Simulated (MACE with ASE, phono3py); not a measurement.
# Lattice thermal conductivity of potassium iodide at 100 K and 800 K, extrapolated from 200, 300 and 500 K

A potassium iodide crystal cooled after growth or annealing can crack if the temperature difference across it becomes too large, and that difference depends on the thermal conductivity. Suppose κ has been calculated for rock-salt KI at 200, 300 and 500 K. What do simple laws then give at 800 K and at 100 K? The first attempt at 800 K below contains an error, which is found and corrected further on.

## From the phonon Boltzmann equation to a straight line

In a temperature gradient, the relaxation-time approximation gives each phonon mode an excess occupation $\delta n=-\tau\,\mathbf v\cdot\nabla T\,\partial n/\partial T$. The heat flux is $V^{-1}\sum\hbar\omega\,\mathbf v\,\delta n$. In a cubic crystal the sum of $v_x^2$ over equivalent directions is one third of that of $v^2$, so

$$\kappa=\frac{1}{3V}\sum C v^2\tau,\qquad C=\hbar\omega\frac{\partial n}{\partial T}=k_B\frac{x^2e^x}{(e^x-1)^2},\qquad x=\frac{\hbar\omega}{k_BT}.$$

A phonon ω can decay into two others, $\omega=\omega'+\omega''$, at a rate proportional to $1+n'+n''$. It can also absorb a partner, $\omega+\omega'=\omega''$, at a rate proportional to $n'-n''$. At fixed volume the remaining factors do not depend on T. For small x,

$$n+\tfrac12=\frac1x+\frac{x}{12}-\dots,\qquad C=k_B\left(1-\frac{x^2}{12}+\dots\right).$$

Inserting the first expansion and using energy conservation gives

$$1+n'+n''\simeq\frac{x}{x'x''}\left(1+\frac{x'x''}{12}\right),\qquad n'-n''\simeq\frac{x}{x'x''}\left(1-\frac{x'x''}{12}\right).$$

The common prefactor is $k_BT\,\omega/(\hbar\omega'\omega'')$, so both rates are proportional to T at high temperature. On cooling, the correction leaves decay stronger and absorption weaker than this proportionality would give, the latter because the partners to be absorbed freeze out.

With isotope scattering, whose rate I is independent of T, each mode has $1/\tau=AT+I+D/T$. Write $C=k_B(1-c/T^2)$ and keep the corrections to first order. The sum over modes is then

$$\kappa=\frac{K}{T}\left(1-\frac{i}{T}-\frac{g}{T^2}\right),\qquad K=\frac{k_B}{3V}\sum\frac{v^2}{A},$$

where i and g are the averages of $I/A$ and $D/A+c$ with weights $v^2/A$. The resistivity follows as

$$W=\frac1\kappa=\frac1K\left(T+i+\frac gT\right).$$

Over a limited range around $T_0$, the last term is replaced by its tangent, $g/T\simeq 2g/T_0-gT/T_0^2$. This gives

$$W=a+bT,\qquad a=\frac1K\left(i+\frac{2g}{T_0}\right).$$

Isotopes, decay and the falling heat capacity push a upwards; weakened absorption pushes it down. The local exponent in $\kappa\propto T^{-m}$ is

$$m=\frac{d\ln W}{d\ln T}=\frac{bT}{a+bT}=1-\frac aW,$$

which exceeds one if a is negative.

## The fit

The conductivities are computed with a machine-learned interatomic potential. Starting structures of one or more of the runs came from the Crystallography Open Database.

| quantity | symbol | value | unit | origin |
| --- | --- | --- | --- | --- |
| upper withheld temperature | $T^*$ | 800 | K | setting of the series |
| lower withheld temperature | $T_l$ | 100 | K | setting of the series |
| conductivity at 200 K | $\kappa_1$ | 2.708 | W/(m K) | computed [1] |
| conductivity at 500 K | $\kappa_3$ | 1.073 | W/(m K) | computed [1] |

[1] Computed: phono3py 4.10.0, machine-learned interatomic potential MACE-MPA-0 medium (trained on PBE and PBE+U energies and forces), no electrons; phono3py on the potential's forces.

With W in units of $10^{-3}$ m K/W, $W=1000/\kappa$.

Fitted rows, W = 1000/κ; u = T less its mean, w = W less its mean; the sums of the last two columns are S_xx and S_xy (computed: phono3py 4.10.0, machine-learned interatomic potential MACE-MPA-0 medium (trained on PBE and PBE+U energies and forces), no electrons; phono3py on the potential's forces):

| κ (W/(m K)) | T (K) | W (10⁻³ m K/W) | u | w | u² | u·w |
| --- | --- | --- | --- | --- | --- | --- |
| 2.708 | 200 | 369.3 | −133.3 | −250.27 | 17769 | 33361 |
| 1.794 | 300 | 557.4 | −33.3 | −62.17 | 1109 | 2070 |
| 1.073 | 500 | 932.0 | 166.7 | 312.43 | 27789 | 52082 |
| sum | 1000 | 1858.7 |  |  | 46667 | 87513 |
| mean | 333.3 | 619.57 |  |  |  |  |

Least squares gives the slope and intercept:

$$b=\frac{S_{xy}}{S_{xx}}=\frac{87513}{46667}=1.875\ \ (10^{-3}\ \text{m K/W per K}),$$

$$a=\bar W-b\bar T=619.57-1.875\times333.3=-5.37\ \ (10^{-3}\ \text{m K/W}).$$

Residuals of the line, W less (intercept + slope × T) (arithmetic):

| T | W | line | residual |
| --- | --- | --- | --- |
| 200 | 369.3 | 369.63 | −0.33 |
| 300 | 557.4 | 557.13 | 0.27 |
| 500 | 932.0 | 932.13 | −0.13 |

The root of the sum of squared residuals, divided by $n-2=1$, is a scatter of $s=0.45\times10^{-3}$ m K/W. A straight line describes the range well.

## First attempt at 800 K

Since the behaviour is linear, the line is continued from the last row with the slope between the end rows:

$$\kappa(800\ \text{K})=1.073+\frac{1.073-2.708}{500-200}\times(800-500)=-0.5620\ \text{W/(m K)}.$$

The sign cannot be right. A negative conductivity would carry heat from cold to hot unaided, and this line already reaches zero near 700 K.

The fit showed that W is linear, but the step extended κ. The scattering rate grows linearly with T; the lifetime, and κ with it, falls as its inverse and approaches zero without crossing it. The line must therefore be continued in W and inverted at the end.

## Corrected values

The linear resistivity gives, at the two temperatures,

$$\kappa^*_W=\frac{1000}{-5.37+1.875\times800}=0.6691\ \text{W/(m K)},$$

$$\kappa_{l,W}=\frac{1000}{-5.37+1.875\times100}=5.491\ \text{W/(m K)}.$$

The power law through the end rows has the exponent

$$m=\frac{\ln(2.708/1.073)}{\ln(500/200)}=\frac{0.9258}{\ln(500/200)}=1.01,$$

and gives

$$\kappa^*_{\rm pow}=1.073\left(\frac{800}{500}\right)^{-1.01}=0.6675\ \text{W/(m K)},$$

$$\kappa_{l,\rm pow}=2.708\left(\frac{100}{200}\right)^{-1.01}=5.454\ \text{W/(m K)}.$$

At 300 K the intercept is a share

$$\frac aW=\frac{-5.37}{-5.37+1.875\times300}=-0.0096$$

of the resistivity, which agrees with an exponent about 0.01 above one.

The isotope part of the intercept can be separated by comparison with an isotopically pure crystal.

Resistivity added by isotopes: 1000/κ with natural isotopes less that of the isotopically pure crystal (computed: phono3py 4.10.0, machine-learned interatomic potential MACE-MPA-0 medium (trained on PBE and PBE+U energies and forces), no electrons; phono3py on the potential's forces):

| T (K) | κ pure (W/(m K)) | ΔW (10⁻³ m K/W) |
| --- | --- | --- |
| 200 | 2.714 | 0.82 |
| 300 | 1.797 | 0.93 |
| 500 | 1.074 | 0.87 |

The added resistivity is constant within the rounding of κ, as derived. It contributes about +0.9 to a, so the three-phonon and heat-capacity part is about −6. Weakened absorption wins, but the net effect on the total is small.

## Against the withheld temperatures

The references are full calculations at the withheld temperatures, with the same potential and the same relaxation-time method. They test the extrapolation, not the potential.

| quantity | by hand | reference | unit | hand value less reference |
| --- | --- | --- | --- | --- |
| κ at 800 K, linear resistivity | 0.6691 | 0.6702 (a) | W/(m K) | −0.0011 (−0.2 %) |
| κ at 800 K, power law | 0.6675 | 0.6702 (a) | W/(m K) | −0.0027 (−0.4 %) |
| κ at 100 K, linear resistivity | 5.491 | 5.617 (a) | W/(m K) | −0.13 (−2.2 %) |
| κ at 100 K, power law | 5.454 | 5.617 (a) | W/(m K) | −0.16 (−2.9 %) |

(a) Full calculation of the withheld temperature, by phono3py 4.10.0, machine-learned interatomic potential MACE-MPA-0 medium (trained on PBE and PBE+U energies and forces), no electrons; phono3py on the potential's forces.

At 800 K the linear resistivity lies only 0.2 % below the reference. The power law does slightly worse, because the true exponent tends to one on heating, which the line builds in and a fixed power does not.

At 100 K both estimates are too low by much more than the rounding of the fitted conductivities can explain. The term $g/T$, replaced by its tangent in the fit, can account for this. Its departure from a chord through $T_1=200$ K and $T_3=500$ K is

$$\frac gK\left[\frac1T-\frac{T_1+T_3-T}{T_1T_3}\right]=\frac gK\,\frac{(T-T_1)(T-T_3)}{T\,T_1T_3}.$$

At 100 K this is −6 times its value at 300 K. The residuals place the 300 K row about half a unit above the chord, so W at 100 K should lie about 3 units below it, in a total near 180. That is roughly 2 %, with the right sign and size, although rounding leaves the half unit uncertain by about 0.3. The same curvature puts W slightly below the line at 800 K as well, where it matters less because W is much larger. At 100 K the power law again does slightly worse, because it holds m fixed while the local exponent rises on cooling. Further down, the expansion in x itself fails, and neither law should be used.

## Using the numbers

For a slab of thickness L carrying a heat flux q, the temperature difference is $\Delta T=qL/\kappa$, so a given percentage error in κ appears in ΔT with the opposite sign. A cooling schedule can usually bear 10 %, since the stress at which a crystal cracks is known less well than that. Planning the heater power for a measurement at 100 K can bear as much. The extrapolation meets both demands.

The underlying calculation may not. Four-phonon scattering and thermal expansion are left out; both lower κ in a hot crystal, so their omission makes ΔT at 800 K look too small, which is the unsafe direction. The relaxation-time approximation errs the other way: it counts normal processes as resistive and so gives too low a κ. The potential may add an error of tens of per cent. A cooling schedule near 800 K should therefore rest on a measured conductivity, or carry a margin of that size.

Wall times in the study that this comes from, which may hold more runs than are used here (MACE-MPA-0, KI), all on 2 threads of Arm Neoverse V1, shared host:

| program | run | atoms | supercell | third-order supercell | dense mesh | runs | wall time |
| --- | --- | --- | --- | --- | --- | --- | --- |
| MACE with ASE | relax cell and atoms | 2 | – | – | – | 1 | 7.7 s |
| MACE with ASE | second- and third-order force constants | 2 in the unit cell | 3×3×3 | 2×2×2 | – | 1 | 22 s |
| phono3py | three-phonon scattering from given force constants | 2 in the unit cell | 3×3×3 | 2×2×2 | 13×13×13 | 2 | 2.9 to 4.2 s each |
